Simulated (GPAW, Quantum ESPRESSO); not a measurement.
# Near-edge structure at the O K edge of CdO (Monteponite, Fm-3m), part 3 of 4

Do two independent programs agree on the O K edge of CdO (Monteponite, Fm-3m)? The same cell and functional are run with XSpectra and with GPAW.

Quantum ESPRESSO 7.5 and GPAW 26.7.0; core-hole supercells, plane-wave PAW LDA.

So far. Step 8 (Spectrum with XCH, O atom 2 (Quantum ESPRESSO)): The total-energy difference is 533.13 eV. One term is added: -8.83 eV, since the hole is spin-paired here and a spin-polarised one costs that much less in the free atom (computed apart). The photon energy is then 524.30 eV. The functional leaves an error in such absolute values: in the free atom LDA prices this hole 4.1 eV below PBE (computed apart), and PBE is itself good to a few eV.

### Step 9. Another broadening

Level of this step: X-ray absorption near-edge structure, plane-wave PAW LDA, one-electron final states by a Lanczos continued fraction (Quantum ESPRESSO).

The final state's lifetime shortens with energy, so measured features broaden above the edge; the saved Lanczos coefficients are redrawn with a width that grows.

Contents of xspectra_plot.in:

```
&input_xspectra
   calculation='xanes_dipole', edge='K'
   prefix='x', outdir='tmp', xiabs=2, xe0=12.1039
   xonly_plot=.true., x_save_file='xanes.sav'
   xniter=3000, xcheck_conv=20, xerror=0.005
   xcoordcrys=.false., xepsilon(1)=1, xepsilon(2)=0, xepsilon(3)=0
/
&plot
   xnepoint=413, xemin=-10, xemax=45, terminator=.true., cut_occ_states=.true.
   gamma_mode='variable', gamma_energy(1)=4, gamma_energy(2)=25, gamma_value(1)=0.3, gamma_value(2)=2.5
/
&pseudos
   filecore='../O.wfc'
/
&cut_occ
   cut_desmooth=0.1, cut_stepl=0.05, cut_stepu=0.05, cut_ierror=1e-5
/
6 6 6 0 0 0
```

Run with:

```bash
OMP_NUM_THREADS=1 xspectra.x -in xspectra_plot.in > xspectra_plot.out
```

Numbers of over 12 decimals in the logs are rounded to 6 here.

The log of the run:

```text
     [... banner and references ...]
Reading input_file
     -------------------------------------------------------------------------

     calculation: xanes_dipole

     xonly_plot: TRUE
        => only the spectrum plot

     main plot parameters:
        cut_occ_states: TRUE
        gamma_mode:  variable
        -> first, constant up to point ( 4.00, 0.30) [eV]
        -> then, linear up to point (25.00, 2.50) [eV]
        -> finally, constant up to xemax
        xemin [eV]: -10.00
        xemax [eV]:  45.00
        xnepoint:  413
[...]
xemin [eV]: -10.00
        xemax [eV]:  45.00
        xnepoint:  413
        energy-dependent broadening parameter:
         -> first, constant up to point ( 4.00, 0.30) [eV]
         -> then, linear up to point (25.00, 2.50) [eV]
         -> finally, constant up to xemax
        Core level energy [eV]:  -543.1
         (from electron binding energy of neutral atoms in X-ray data booklet)

     Cross-section successfully written in xanes.dat

     -------------------------------------------------------------------------
                                END JOB XSpectra
     -------------------------------------------------------------------------
[key lines of the parts left out:]
Fermi level [eV]:  12.4633
```

Elapsed: 2.5 s, on 1 MPI rank of Arm Neoverse V2, shared host; peak memory 0.05 GiB.

With a Lorentzian half width 0.3 eV up to 4 eV, rising linearly to 2.5 eV at 25 eV, the maxima are 2.3 eV (2.28), 3.5 eV (1.80), 4.3 eV (2.34), 9.6 eV (0.90) and 22.3 eV (1.31).

### Step 10. The field without a hole (GPAW)

The second program starts from its own ground state, on the same cell and functional.

Contents of scf.py:

```python
import numpy as np
from ase import Atoms
from ase.parallel import parprint, paropen
from gpaw import GPAW, PW, FermiDirac, Mixer, MixerDif, setup_paths
from gpaw.test import gen
setup_paths.insert(0, '.')
gen('O', name='nch1s', xcname='LDA', corehole=(1, 0, 0), write_xml=True)
from gpaw.mpi import world
world.barrier()

atoms = Atoms('CdO',
    cell=[[0, 2.3495, 2.3495],
     [2.3495, 0, 2.3495],
     [2.3495, 2.3495, 0]],
    scaled_positions=[[0, 0, 0],
     [0.5, 0.5, 0.5]],
    pbc=True)
atoms.calc = calc = GPAW(legacy_gpaw=True, mode=PW(500, force_complex_dtype=True), xc='LDA', setups={1: 'nch1s'},
    kpts={'size': (9, 9, 9), 'gamma': True}, occupations=FermiDirac(0.05),
    charge=0, mixer=Mixer(0.1, 5, 50), maxiter=150,
    convergence={'density': 0.0001, 'eigenstates': 1e-6}, txt='scf.txt')
energy = atoms.get_potential_energy() + calc.get_reference_energy()
ef = calc.get_fermi_level()
out = dict(energy=energy, fermi=ef, forces=atoms.get_forces().tolist())
parprint(f'all-electron energy {energy:.4f} eV, Fermi level {ef:.4f} eV')
ev = np.array([[calc.get_eigenvalues(k, s) for k in range(len(calc.get_ibz_k_points()))] for s in range(calc.get_number_of_spins())])
out['homo'], out['lumo'], out['counts'] = ev[ev < ef].max(), ev[ev > ef].min(), sorted(set((ev < ef).sum((0, 2)).tolist()))
out['filled'] = (ev[:, 0] < ef).sum(1).tolist()
import json
with paropen('out.json', 'w') as f:
    json.dump(out, f)
```

Run with:

```bash
OMP_NUM_THREADS=1 mpirun -n 4 gpaw python scf.py
```

The log of the run:

```text
Input parameters:
  convergence: {density: 0.0001,
                eigenstates: 1e-06}
  kpts: {gamma: True,
         size: (9, 9, 9)}
  maxiter: 150
  mixer: {backend: pulay,
          beta: 0.1,
          method: separate,
          nmaxold: 5,
          weight: 50}
  mode: {ecut: 500.0,
         force_complex_dtype: True,
         name: pw}
  occupations: {fixmagmom: False,
                name: fermi-dirac,
[...]
2s(2) :    -0.872866     1.079797
*s    :     0.127134
2p(4) :    -0.337925     0.876472
*p    :     0.662075
*d    :     0.000000
--------------------------------

Diagonalizing with gridspacing h=0.050

state   all-electron     PAW
-------------------------------
2s:      -0.872866    -0.873954
2p:      -0.337925    -0.341740
*d:                    0.050276
*f:                    0.077289
-------------------------------
all-electron energy -154073.2209 eV, Fermi level 6.1869 eV
[key lines of the parts left out:]
Converged after 10 iterations.
Dipole moment: (-0.000000, -0.000000, -0.000000) |e|*Ang
Free energy:     -9.346547
Fermi level: 6.18694
```

The mesh shows no gap, so the system is treated as a metal and the core electron is put at the Fermi level (neutral cell).

### Step 11. Spectrum without a core hole, O atom 2 (GPAW)

This cheap baseline ignores the attraction of the hole: it shows the absorber's empty states as they are in the ground state. The data set with a hole of occupation 0 only carries the core orbital.

Contents of xas.py:

```python
import numpy as np
from ase import Atoms
from ase.parallel import parprint, paropen
from gpaw import GPAW, PW, FermiDirac, Mixer, MixerDif, setup_paths
from gpaw.test import gen
setup_paths.insert(0, '.')
gen('O', name='nch1s', xcname='LDA', corehole=(1, 0, 0), write_xml=True)
from gpaw.mpi import world
world.barrier()

atoms = Atoms('CdO',
    cell=[[0, 2.3495, 2.3495],
     [2.3495, 0, 2.3495],
     [2.3495, 2.3495, 0]],
    scaled_positions=[[0, 0, 0],
     [0.5, 0.5, 0.5]],
    pbc=True)
atoms.calc = calc = GPAW(legacy_gpaw=True, mode=PW(500, force_complex_dtype=True), xc='LDA', setups={1: 'nch1s'},
    kpts={'size': (12, 12, 12), 'gamma': True}, occupations=FermiDirac(0.1),
    charge=0, mixer=Mixer(0.1, 5, 50), maxiter=150,
    convergence={'density': 0.0001, 'eigenstates': 1e-6}, txt='scf.txt')
energy = atoms.get_potential_energy() + calc.get_reference_energy()
ef = calc.get_fermi_level()
out = dict(energy=energy, fermi=ef, forces=atoms.get_forces().tolist())
parprint(f'all-electron energy {energy:.4f} eV, Fermi level {ef:.4f} eV')
ev = np.array([[calc.get_eigenvalues(k, s) for k in range(len(calc.get_ibz_k_points()))] for s in range(calc.get_number_of_spins())])
out['homo'], out['lumo'], out['counts'] = ev[ev < ef].max(), ev[ev > ef].min(), sorted(set((ev < ef).sum((0, 2)).tolist()))
out['filled'] = (ev[:, 0] < ef).sum(1).tolist()

from ase.units import Ha
from gpaw.xas import dipole_matrix_elements
nb = int(calc.get_number_of_electrons() / 2) + 19
top = nb
nscf = calc.fixed_density(kpts={'size': (11, 11, 11), 'gamma': True},
    convergence={'eigenstates': 1.0}, txt='nscf.txt')
nscf.diagonalize_full_hamiltonian(nbands=nb)
cell = atoms.cell.array
ops = [cell.T @ U.T @ np.linalg.inv(cell.T) for U in nscf.wfs.kd.symmetry.op_scc]
E = np.arange(-25, 34, 0.1)
fwhm = np.interp(E, [4, 25], [0.9, 3.5])
Y, X, zero, highest = 0, 0, 1e9, 1e9
for spin in range(nscf.get_number_of_spins()):
    wfs = nscf.wfs
    mine = wfs.bd.get_slice()  # this rank's bands
    A = dipole_matrix_elements(wfs.setups[1])
    eps = np.zeros((wfs.kd.nibzkpts, nb))
    d = np.zeros((3, A.shape[1], wfs.kd.nibzkpts, nb), complex)
    for kpt in wfs.kpt_u:
        if kpt.s == spin and 1 in kpt.P_ani:
            eps[kpt.k, mine] = kpt.eps_n * Ha
            d[:, :, kpt.k, mine] = (kpt.weight * wfs.nspins / 2) ** 0.5 * np.inner(A, kpt.P_ani[1])
    world.sum(eps)
    world.sum(d)
    T = np.einsum('amkn,bmkn->abkn', d, d.conj()).real
    T = sum(np.einsum('ai,ijkn,bj->abkn', R, T, R) for R in ops) / len(ops)
    empty = eps > ef
    zero, highest = min(zero, eps[empty].min()), min(highest, eps[:, top - 1].min())
    lines = [(eps, T, empty)] if spin == 0 else lines + [(eps, T, empty)]
for eps, T, empty in lines:
    f = np.einsum('aakn->akn', T).reshape(3, -1)
    x = eps.ravel() - zero
    w = np.interp(x, E, fwhm) / 2.35482
    g = np.exp(-0.5 * ((E[:, None] - x) / w) ** 2) / (w * (2 * np.pi) ** 0.5)
    Y = Y + (f * empty.ravel()) @ g.T
    X = X + (f * ~empty.ravel()) @ g.T
out.update(E=E.round(2).tolist(), xas=Y.tolist(), xes=X.tolist(), zero=zero, valid=highest - zero, nk=len(eps), nb=nb)
for i in range(0, len(E), 10):
    parprint(f'{E[i]:7.2f}', *(f'{v:10.3e}' for v in Y[:, i]))
import json
with paropen('out.json', 'w') as f:
    json.dump(out, f)
```

Run with:

```bash
OMP_NUM_THREADS=1 mpirun -n 4 gpaw python xas.py
```

The log of the run:

```text
Input parameters:
  convergence: {density: 0.0001,
                eigenstates: 1e-06}
  kpts: {gamma: True,
         size: (12, 12, 12)}
  maxiter: 150
  mixer: {backend: pulay,
          beta: 0.1,
          method: separate,
          nmaxold: 5,
          weight: 50}
  mode: {ecut: 500.0,
         force_complex_dtype: True,
         name: pw}
  occupations: {fixmagmom: False,
                name: fermi-dirac,
[...]
*p    :     0.662075
*d    :     0.000000
--------------------------------

Diagonalizing with gridspacing h=0.050

state   all-electron     PAW
-------------------------------
2s:      -0.872866    -0.873954
2p:      -0.337925    -0.341740
*d:                    0.050276
*f:                    0.077289
-------------------------------
all-electron energy -154073.2168 eV, Fermi level 6.2995 eV
[...]
32.00  5.993e-05  5.993e-05  5.993e-05
  33.00  7.970e-05  7.970e-05  7.970e-05
[key lines of the parts left out:]
Converged after 10 iterations.
Dipole moment: (-0.000000, -0.000000, -0.000000) |e|*Ang
Free energy:     -9.344179
Fermi level: 6.29951
```

The O K spectrum, O atom 2, no core hole (energy from the lowest empty level; intensity scaled to a mean of 1 over the first 20 eV):

| E (eV) | intensity |
| --- | --- |
| -2.0 | 0.00 |
| -1.5 | 0.00 |
| -1.0 | 0.00 |
| -0.5 | 0.02 |
| 0.0 | 0.06 |
| 0.5 | 0.11 |
| 1.0 | 0.22 |
| 1.5 | 0.30 |
| 2.0 | 0.48 |
| 2.5 | 0.65 |
| 3.0 | 0.99 |
| 3.5 | 1.46 |
| 4.0 | 1.95 |
| 4.5 | 1.99 |
| 5.0 | 1.93 |
| 5.5 | 1.74 |
| 6.0 | 1.50 |
| 6.5 | 1.67 |
| 7.0 | 2.03 |
| 7.5 | 2.47 |
| 8.0 | 2.73 |
| 8.5 | 2.53 |
| 9.0 | 2.05 |
| 9.5 | 1.53 |
| 10.0 | 1.10 |
| 10.5 | 0.89 |
| 11.0 | 0.92 |
| 11.5 | 1.10 |
| 12.0 | 1.19 |
| 12.5 | 1.09 |
| 13.0 | 0.84 |
| 13.5 | 0.60 |
| 14.0 | 0.44 |
| 14.5 | 0.36 |
| 15.0 | 0.32 |
| 15.5 | 0.30 |
| 16.0 | 0.28 |
| 16.5 | 0.26 |
| 17.0 | 0.24 |
| 17.5 | 0.24 |
| 18.0 | 0.24 |
| 18.5 | 0.27 |
| 19.0 | 0.30 |
| 19.5 | 0.34 |
| 20.0 | 0.38 |
| 20.5 | 0.42 |
| 21.0 | 0.48 |
| 21.5 | 0.57 |
| 22.0 | 0.70 |
| 22.5 | 0.88 |
| 23.0 | 1.10 |
| 23.5 | 1.33 |
| 24.0 | 1.53 |
| 24.5 | 1.68 |
| 25.0 | 1.74 |
| 25.5 | 1.72 |
| 26.0 | 1.62 |
| 26.5 | 1.46 |
| 27.0 | 1.28 |
| 27.5 | 1.09 |
| 28.0 | 0.90 |
| 28.5 | 0.73 |
| 29.0 | 0.60 |
| 29.5 | 0.51 |
| 30.0 | 0.46 |
| 30.5 | 0.47 |
| 31.0 | 0.52 |
| 31.5 | 0.61 |
| 32.0 | 0.73 |

Main maxima below 24 eV (height): 4.3 eV (2.05), 8.0 eV (2.73) and 12.0 eV (1.19). 

The same matrix elements for filled bands give the O K emission of O atom 2 (ground-state approximation; energy from the lowest empty level, largest value 1):

| E (eV) | emission |
| --- | --- |
| -24.00 | 0.00 |
| -23.25 | 0.00 |
| -22.50 | 0.00 |
| -21.75 | 0.00 |
| -21.00 | 0.00 |
| -20.25 | 0.00 |
| -19.50 | 0.00 |
| -18.75 | 0.00 |
| -18.00 | 0.00 |
| -17.25 | 0.00 |
| -16.50 | 0.00 |
| -15.75 | 0.00 |
| -15.00 | 0.00 |
| -14.25 | 0.00 |
| -13.50 | 0.00 |
| -12.75 | 0.00 |
| -12.00 | 0.00 |
| -11.25 | 0.00 |
| -10.50 | 0.00 |
| -9.75 | 0.00 |
| -9.00 | 0.00 |
| -8.25 | 0.04 |
| -7.50 | 0.25 |
| -6.75 | 0.14 |
| -6.00 | 0.02 |
| -5.25 | 0.01 |
| -4.50 | 0.24 |
| -3.75 | 0.57 |
| -3.00 | 0.48 |
| -2.25 | 0.85 |
| -1.50 | 0.99 |
| -0.75 | 0.76 |
| 0.00 | 0.15 |
| 0.75 | 0.00 |
| 1.50 | 0.00 |
| 2.25 | 0.00 |
| 3.00 | 0.00 |

Emission maxima: -7.4 eV (0.27), -3.8 eV (0.58) and -1.6 eV (1.00).

### Step 12. Supercell without a hole, the energy reference (GPAW)

Total energies of two programs can't be mixed, so the cell and mesh of GPAW's hole run get a reference energy of their own.

Changes to scf.py since step 10:

```diff
@@ -10,11 +10,25 @@
 
-atoms = Atoms('CdO',
-    cell=[[0, 2.3495, 2.3495],
-     [2.3495, 0, 2.3495],
-     [2.3495, 2.3495, 0]],
+atoms = Atoms('Cd8O8',
+    cell=[[0, 4.699, 4.699],
+     [4.699, 0, 4.699],
+     [4.699, 4.699, 0]],
     scaled_positions=[[0, 0, 0],
-     [0.5, 0.5, 0.5]],
+     [0, 0, 0.5],
+     [0, 0.5, 0],
+     [0.5, 0, 0],
+     [0, 0.5, 0.5],
+     [0.5, 0, 0.5],
+     [0.5, 0.5, 0],
+     [0.5, 0.5, 0.5],
+     [0.25, 0.25, 0.25],
+     [0.25, 0.25, 0.75],
+     [0.25, 0.75, 0.25],
+     [0.75, 0.25, 0.25],
+     [0.25, 0.75, 0.75],
+     [0.75, 0.25, 0.75],
+     [0.75, 0.75, 0.25],
+     [0.75, 0.75, 0.75]],
     pbc=True)
-atoms.calc = calc = GPAW(legacy_gpaw=True, mode=PW(500, force_complex_dtype=True), xc='LDA', setups={1: 'nch1s'},
-    kpts={'size': (9, 9, 9), 'gamma': True}, occupations=FermiDirac(0.05),
+atoms.calc = calc = GPAW(legacy_gpaw=True, mode=PW(500, force_complex_dtype=True), xc='LDA', setups={8: 'nch1s'},
+    kpts={'size': (5, 5, 5), 'gamma': True}, occupations=FermiDirac(0.1),
     charge=0, mixer=Mixer(0.1, 5, 50), maxiter=150,
```

Run with:

```bash
OMP_NUM_THREADS=1 mpirun -n 4 gpaw python scf.py
```

The log of the run:

```text
Input parameters:
  convergence: {density: 0.0001,
                eigenstates: 1e-06}
  kpts: {gamma: True,
         size: (5, 5, 5)}
  maxiter: 150
  mixer: {backend: pulay,
          beta: 0.1,
          method: separate,
          nmaxold: 5,
          weight: 50}
  mode: {ecut: 500.0,
         force_complex_dtype: True,
         name: pw}
  occupations: {fixmagmom: False,
                name: fermi-dirac,
[...]
2s(2) :    -0.872866     1.079797
*s    :     0.127134
2p(4) :    -0.337925     0.876472
*p    :     0.662075
*d    :     0.000000
--------------------------------

Diagonalizing with gridspacing h=0.050

state   all-electron     PAW
-------------------------------
2s:      -0.872866    -0.873954
2p:      -0.337925    -0.341740
*d:                    0.050276
*f:                    0.077289
-------------------------------
all-electron energy -1232585.7620 eV, Fermi level 6.3441 eV
[key lines of the parts left out:]
Converged after 11 iterations.
Dipole moment: (-0.000000, -0.000000, -0.000000) |e|*Ang
Free energy:    -74.777310
Fermi level: 6.34408
```

Reference energy: -1232585.762 eV with the cores included.

(Continued in part 4 of 4.)

[Banner, clock and machine lines of the logs are left out without a mark of their own.]

[Logs are printed without paths, hosts, clocks, repeated set-up lines and the standing remarks that a program may print on its own settings, such as how far it seeks lower states.]

[Hosts, paths, dates, database ids (printed as entryN), source tags and the programs' standing remarks are cut or masked in the printed files.]

[Lists of maxima count a maximum above −3 eV only where it reaches 4 % of the highest in the window and stands out from its surroundings by 2 % of it (1.5 % where it reaches 55 %); shoulders and weaker maxima are passed over, and of the rest the first, up to two pre-edge ones and the few strongest are named.]
